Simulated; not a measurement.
# Rb (Im-3m, 1 atom in the cell): heat capacity C_V against temperature, fitted and tested on a withheld row

The database entry behind the starting cell lists a temperature near 78 K, so it need not match the best structure at ambient conditions.

System: Rb (Im-3m, 1 atom in the cell), 1 Rb in the cell. Cell as run: a = 4.822, b = 4.822, c = 4.822 Å, angles 109.5, 109.5, 109.5°, 1 atoms. From the study “Lattice dynamics of Rb (Im-3m, 1 atom in the cell)”.

Method: DFT PBEsol, scalar-relativistic, plane waves, PAW. Settings shared by all rows: cutoff 420 eV, 16×16×16 k-mesh, 4×4×4 q-mesh, Methfessel-Paxton occupations, smearing width 0.2 eV. These are harmonic frequencies at zero temperature: anharmonic shifts, linewidths and thermal expansion are left out.

Harmonic thermodynamic functions per atom, from the density of states. Interpolated from a 4×4×4 q mesh.

The table, with one value held back:

| temperature (K) | heat capacity C_V (J/mol-atom/K) |
| --- | --- |
| 0 | 0.00 |
| 50 | 23.09 |
| 100 | ? |
| 200 | 24.82 |
| 300 | 24.88 |
| 400 | 24.91 |
| 500 | 24.92 |
| 600 | 24.92 |
| 700 | 24.93 |
| 800 | 24.93 |
| 900 | 24.93 |
| 1000 | 24.93 |

Choose a law, fit it, and give the withheld heat capacity C_V (temperature = 100 K).

**Law.** At high temperature the harmonic heat capacity approaches 3R as C_V = 3R (1 − Θ²/20T² + b/T⁴), a parabola in 1/T², with Θ the second-moment Debye temperature. Only rows above 0.85 × 3R are used. In symbols, C_V = c0 + c1 w + c2 w², w = 10⁴/T², with heat capacity C_V in J/mol-atom/K.

**Fit.** Least squares on 10 rows gives c0 = 24.9365, c1 = -0.47054 and c2 = 0.002229.

| temperature (K) | w | computed | fit | computed − fit |
| --- | --- | --- | --- | --- |
| 50 | 4 | 23.09 | 23.090 | 0.000 |
| 200 | 0.25 | 24.82 | 24.819 | 0.001 |
| 300 | 0.11111 | 24.88 | 24.884 | -0.004 |
| 400 | 0.0625 | 24.91 | 24.907 | 0.003 |
| 500 | 0.04 | 24.92 | 24.918 | 0.002 |
| 600 | 0.027778 | 24.92 | 24.923 | -0.003 |
| 700 | 0.020408 | 24.93 | 24.927 | 0.003 |
| 800 | 0.015625 | 24.93 | 24.929 | 0.001 |
| 900 | 0.012346 | 24.93 | 24.931 | -0.001 |
| 1000 | 0.01 | 24.93 | 24.932 | -0.002 |

The intercept, 24.94, stands against 3R = 24.94 J/(mol K). From the linear term, Θ = √(−20 × 10⁴ c1 / c0) = 61.4 K.

**Prediction.** At temperature = 100 K, w = 1, so the law predicts 24.468 J/mol-atom/K. The computed value is 24.45 J/mol-atom/K, 0.018 below the prediction (0.1 % of it). The row lies between fitted rows, so this is an interpolation. The miss is 7.5 times the rms residual of the fit, 0.002.

Cost of the run (DFPT phonons, PBEsol, Rb, 1 atom, k-mesh 16×16×16, cutoff 420 eV, q-mesh 4×4×4): 4.2 min of wall time on 4 threads of Arm Neoverse V1, shared host.

[Hosts, paths, dates, database ids (printed as entryN), source tags and the programs' standing remarks are cut or masked in the printed files.]
